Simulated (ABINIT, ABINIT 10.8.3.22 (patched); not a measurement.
# LiBH4 (F-43m): RPA correlation energy against the basis

Wanted: RPA correlation energy of LiBH4 (F-43m), with cost.

Method: PBEsol and many-body steps on it, plane waves, in ABINIT 10.8.3.22 (patched build).

Report form: the programs' logs are mostly left out.

### Step 1. Set-up

Symmetry: F-43m, No. 216, cubic system. The conventional cell has a = 5.711 Å, b = 5.711 Å, c = 5.711 Å, α = 90.00°, β = 90.00°, γ = 90.00°. Li has 12 H at 2.37 Å nearest. Nearest to B lie 4 H at 1.22 Å. H has 1 B at 1.22 Å nearest. Farther neighbours are not listed.

The cell and positions are those that the Materials Project relaxed with its own functionals (PBE, PBE+U or r2SCAN), kept fixed.

### Step 2. Empty states on the mesh, 4×4×4 mesh, 286 bands

This step: ABINIT 10.8.3.22 (patched build); DFT, PBEsol, plane waves, norm-conserving pseudopotentials.

The sums over transitions need many empty states on a uniform mesh; this step solves for them.

File run.abi:

```
acell 3*1.0 Angstrom
rprim 
  0.000000000000 2.855319000000 2.855319000000
  2.855319000000 0.000000000000 2.855319000000
  2.855319000000 2.855319000000 -0.000000000000
ntypat 3
znucl 3 5 1
natom 6
typat 1 2 3 3 3 3
xred 
  0.000000000000 0.000000000000 0.000000000000
  0.500000000000 0.500000000000 0.500000000000
  0.376786667500 0.376786667500 0.376786667500
  0.869639997500 0.376786667500 0.376786667500
  0.376786667500 0.376786667500 0.869639997500
  0.376786667500 0.869639997500 0.376786667500
pp_dirpath "pseudos"
pseudos "Li.upf, B.upf, H.upf"
ecut 34
ngkpt 4 4 4
nshiftk 1
shiftk 0 0 0
kptopt 1
chksymbreak 0
iscf -2
irdden 1
istwfk *1
nband 286
nbdbuf 26
tolwfr 1e-09
nstep 60
prtvol 0
indata_prefix "in"
outdata_prefix "out"
tmpdata_prefix "tmp"
```

The run is started by

```
$ abinit run.abi > log
```

Run time: 6 min. Hardware: 1 MPI rank of Arm Neoverse V1, shared host; peak memory 0.17 GiB.

This step gave:

* gap: 5.992 eV
* k of the valence top: 0, 0, 0
* k of the conduction bottom: 0.5, 0, 0
* least direct gap: 6.297 eV
* k points computed: 8
* lowest point of the top converged band, above the valence top: 172.8704 eV

On this mesh the gap is 5.992 eV.

The density comes from a self-consistent run that is not shown.

### Step 3. RPA energy: 4×4×4 mesh, 46 bands, screening to 65.3 eV

The RPA dielectric matrix is built and inverted for each q.

This step: RPA screening on PBEsol, plane waves, norm-conserving pseudopotentials.

run.abi: that of step 2 with these lines changed.

```diff
@@ -24,10 +24,15 @@
 chksymbreak 0
-iscf -2
-irdden 1
 istwfk *1
-nband 286
-nbdbuf 26
-tolwfr 1e-09
-nstep 60
-prtvol 0
+occopt 1
+irdwfk 1
+optdriver 3
+nband 46
+ecuteps 2.4
+inclvkb 2
+awtr 1
+symchi 1
+gwcalctyp 1
+nfreqre 0
+nfreqim 8
+gwrpacorr 1
 indata_prefix "in"
```

The run is started by

```
$ abinit run.abi > log
```

Elapsed: 12 s, on 1 MPI rank; peak memory 0.17 GiB.

This step gave:

```yaml
eps_infinity_with_local_fields_on_this_mesh_along_the_program_s_q_direction: 2.915
the_same_without_local_fields: 3.267
plasma_frequency: 17.21 eV
plane_waves_in_the_screening_matrix: 59
rpa_correlation_energy: -6.753 eV
```

Local fields lower ε∞ by 11 %. On a Γ-centred mesh this coarse the value itself is usually too large, while a short band sum pulls it down.

### Step 4. RPA energy: 4×4×4 mesh, 95 bands, screening to 108.8 eV

run.abi: that of step 3 with these lines changed.

```diff
@@ -28,4 +28,4 @@
 optdriver 3
-nband 46
-ecuteps 2.4
+nband 95
+ecuteps 4
 inclvkb 2
```

The run is started by

```
$ abinit run.abi > log
```

Run time: 37 s. Hardware: 1 MPI rank; peak memory 0.33 GiB.

Numbers from this step:

- ε∞ with local fields, on this mesh, along the program's q direction: 2.905
- the same without local fields: 3.270
- plasma frequency: 17.21 eV
- plane waves in the screening matrix: 113
- RPA correlation energy: -8.633 eV

### Step 5. RPA energy: 4×4×4 mesh, 170 bands, screening to 163.3 eV

run.abi: that of step 4 with these lines changed.

```diff
@@ -28,4 +28,4 @@
 optdriver 3
-nband 95
-ecuteps 4
+nband 170
+ecuteps 6
 inclvkb 2
```

The run is started by

```
$ abinit run.abi > log
```

The job ended after 2.6 min (1 MPI rank; peak memory 0.7 GiB).

This step gave:

| Property | Result |
| --- | --- |
| ε∞ with local fields, on this mesh, along the program's q direction | 2.900 |
| the same without local fields | 3.270 |
| plasma frequency | 17.21 eV |
| plane waves in the screening matrix | 229 |
| RPA correlation energy | -9.972 eV |

### Step 6. RPA energy: 4×4×4 mesh, 260 bands, screening to 215 eV

run.abi: that of step 5 with these lines changed.

```diff
@@ -28,4 +28,4 @@
 optdriver 3
-nband 170
-ecuteps 6
+nband 260
+ecuteps 7.9
 inclvkb 2
```

The run is started by

```
$ abinit run.abi > log
```

Elapsed: 6.8 min, on 1 MPI rank; peak memory 1 GiB.

This step gave:

| Item | Value |
| --- | --- |
| ε∞ with local fields, on this mesh, along the program's q direction | 2.899 |
| the same without local fields | 3.271 |
| plasma frequency | 17.21 eV |
| plane waves in the screening matrix | 331 |
| RPA correlation energy | -10.64 eV |

### Step 7. RPA energy: 4×4×4 mesh, 95 bands, screening to 136.1 eV, 14 frequencies

run.abi: that of step 6 with these lines changed.

```diff
@@ -28,4 +28,4 @@
 optdriver 3
-nband 260
-ecuteps 7.9
+nband 95
+ecuteps 5
 inclvkb 2
@@ -35,3 +35,3 @@
 nfreqre 0
-nfreqim 8
+nfreqim 14
 gwrpacorr 1
```

The run is started by

```
$ abinit run.abi > log
```

The job ended after 76 s (1 MPI rank; peak memory 0.34 GiB).

This step gave:

| Property | Result |
| --- | --- |
| ε∞ with local fields, on this mesh, along the program's q direction | 2.899 |
| the same without local fields | 3.270 |
| plasma frequency | 17.21 eV |
| plane waves in the screening matrix | 169 |
| RPA correlation energy | -9.047 eV |

### Step 8. The rungs together

Times are wall times on 1 MPI rank of Arm Neoverse V1, shared host, good to a factor of about two.

```tsv
bands	cutoff (eV)	plane waves	frequencies	E_c (eV/atom)	time
46	65.3	59	8	-1.126	12 s
95	108.8	113	8	-1.439	37 s
170	163.3	229	8	-1.662	2.6 min
260	215	331	8	-1.774	6.8 min
95	136.1	169	14	-1.508	76 s
```

### Step 9. Summary of results

```
4×4×4 mesh, 46 bands, screening to 65.3 eV   : -1.126 eV/atom
4×4×4 mesh, 95 bands, screening to 108.8 eV  : -1.439 eV/atom
4×4×4 mesh, 170 bands, screening to 163.3 eV : -1.662 eV/atom
4×4×4 mesh, 260 bands, screening to 215 eV   : -1.774 eV/atom
limit by the two highest rungs               : -1.99 eV/atom
```

What this shows: Rows off the diagonal of bands and cutoff are checks and stay out of the ladder. The energy is still falling: −0.112 eV/atom over the last rung. A line in cutoff^(−3/2) puts the limit near -1.99 eV/atom, 12 % beyond the top rung; the pair below gives -1.93, so the estimate is rough. The value holds the valence electrons of these pseudopotentials alone, on one mesh; differences between structures converge far faster than the total.

[Paths, hosts, dates, memory and timing lines, banners, echoed tables and standing remarks are left out of the program output.]

[Logs are printed without paths, hosts, clocks, repeated set-up lines and the standing remarks that a program may print on its own settings, such as how far it seeks lower states.]

[Runs of the session that timed out or met a known fault of the program may be left out.]

[Hosts, paths, dates, database ids (printed as entryN), source tags and the programs' standing remarks are cut or masked in the printed files.]

[G0W0 gaps are taken among the corrected bands and points alone; a level outside them can change the order at an edge.]

[Where the unnamed code stands beside ABINIT at settings called matched, ABINIT's density can come from a denser mesh and the files from another edition; pairs whose starting gaps differed by over 0.03 eV were left out, so agreement reads better than it is.]
